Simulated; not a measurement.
Entries from a set of simulations; values are calculated unless marked as measured.

```
! title: TiBrO (Pmmn): phonons and vibrational spectra
! method: DFT PBEsol, scalar-relativistic, plane waves, PAW
! program: unnamed code
! settings of one run: cutoff 420 eV, 10×8×4 k-mesh, Methfessel-Paxton occupations, smearing width 0.15 eV
! cost: 4 runs, 24 s in all on 1 × NVIDIA GB200 with 16 threads of Arm Neoverse V2, shared host (the runs of this entry)
! notes: This run has no spin polarisation, although Ti can carry a moment. With no gap, or one that is small against the smearing, the frequencies hang on the k mesh and the smearing, most of all near Kohn anomalies. These are harmonic frequencies at zero temperature: anharmonic shifts, linewidths and thermal expansion are left out.
! space group after relaxation (within 0.01 Å): Pmmn
! volume per atom: 18.3 Å³
! electronic character: no gap on this mesh
! highest optical mode at the zone centre (no LO-TO term): 562 cm⁻¹
! lowest optical zone-centre mode: 66.8 cm⁻¹
! imaginary modes at Γ (the only wavevector solved): none
CELL_PARAMETERS angstrom
3.34447 0.00000 0.00000
0.00000 4.02597 0.00000
0.00000 0.00000 8.15259
ATOMIC_POSITIONS crystal
Ti 0.00000 0.50000 0.07231
Ti 0.50000 0.00000 0.92769
Br 0.50000 0.50000 0.31250
Br 0.00000 0.00000 0.68750
O 0.50000 0.50000 0.93366
O 0.00000 0.00000 0.06634
```

```
! title: K2PtBr6 (Fm-3m): from the cell to its phonons
! method: DFT PBEsol, scalar-relativistic, plane waves, PAW
! program: unnamed code
! settings of one run: cutoff 420 eV, 4×4×4 k-mesh, fixed occupations
! cost: 3 runs, 7.7 s in all on 1 × NVIDIA GB200 with 16 threads of Arm Neoverse V2, shared host (the runs of this entry)
! notes: The database entry behind the starting cell is an old determination (1931). Spin-orbit coupling is left out, which can matter for the heavy elements here. These are harmonic frequencies at zero temperature: anharmonic shifts, linewidths and thermal expansion are left out.
! space group after relaxation (within 0.01 Å): Fm-3m
! volume per atom: 29.9 Å³
! gap on the k-mesh: 0.985 eV
! highest optical mode at the zone centre (no LO-TO term): 239 cm⁻¹
! lowest optical zone-centre mode: -27.0 cm⁻¹
! imaginary modes at Γ (the only wavevector solved): yes
CELL_PARAMETERS angstrom
0.00000 5.12462 5.12462
5.12462 0.00000 5.12462
5.12462 5.12462 0.00000
ATOMIC_POSITIONS crystal
K 0.25000 0.25000 0.25000
K 0.75000 0.75000 0.75000
Pt 0.00000 0.00000 0.00000
Br 0.75922 0.24078 0.24078
Br 0.24078 0.75922 0.24078
Br 0.24078 0.75922 0.75922
Br 0.75922 0.24078 0.75922
Br 0.24078 0.24078 0.75922
Br 0.75922 0.75922 0.24078
```

[Logs are printed without paths, hosts, clocks, repeated set-up lines and the standing remarks that a program may print on its own settings, such as how far it seeks lower states.]

[Hosts, paths, dates, database ids (printed as entryN), source tags and the programs' standing remarks are cut or masked in the printed files.]
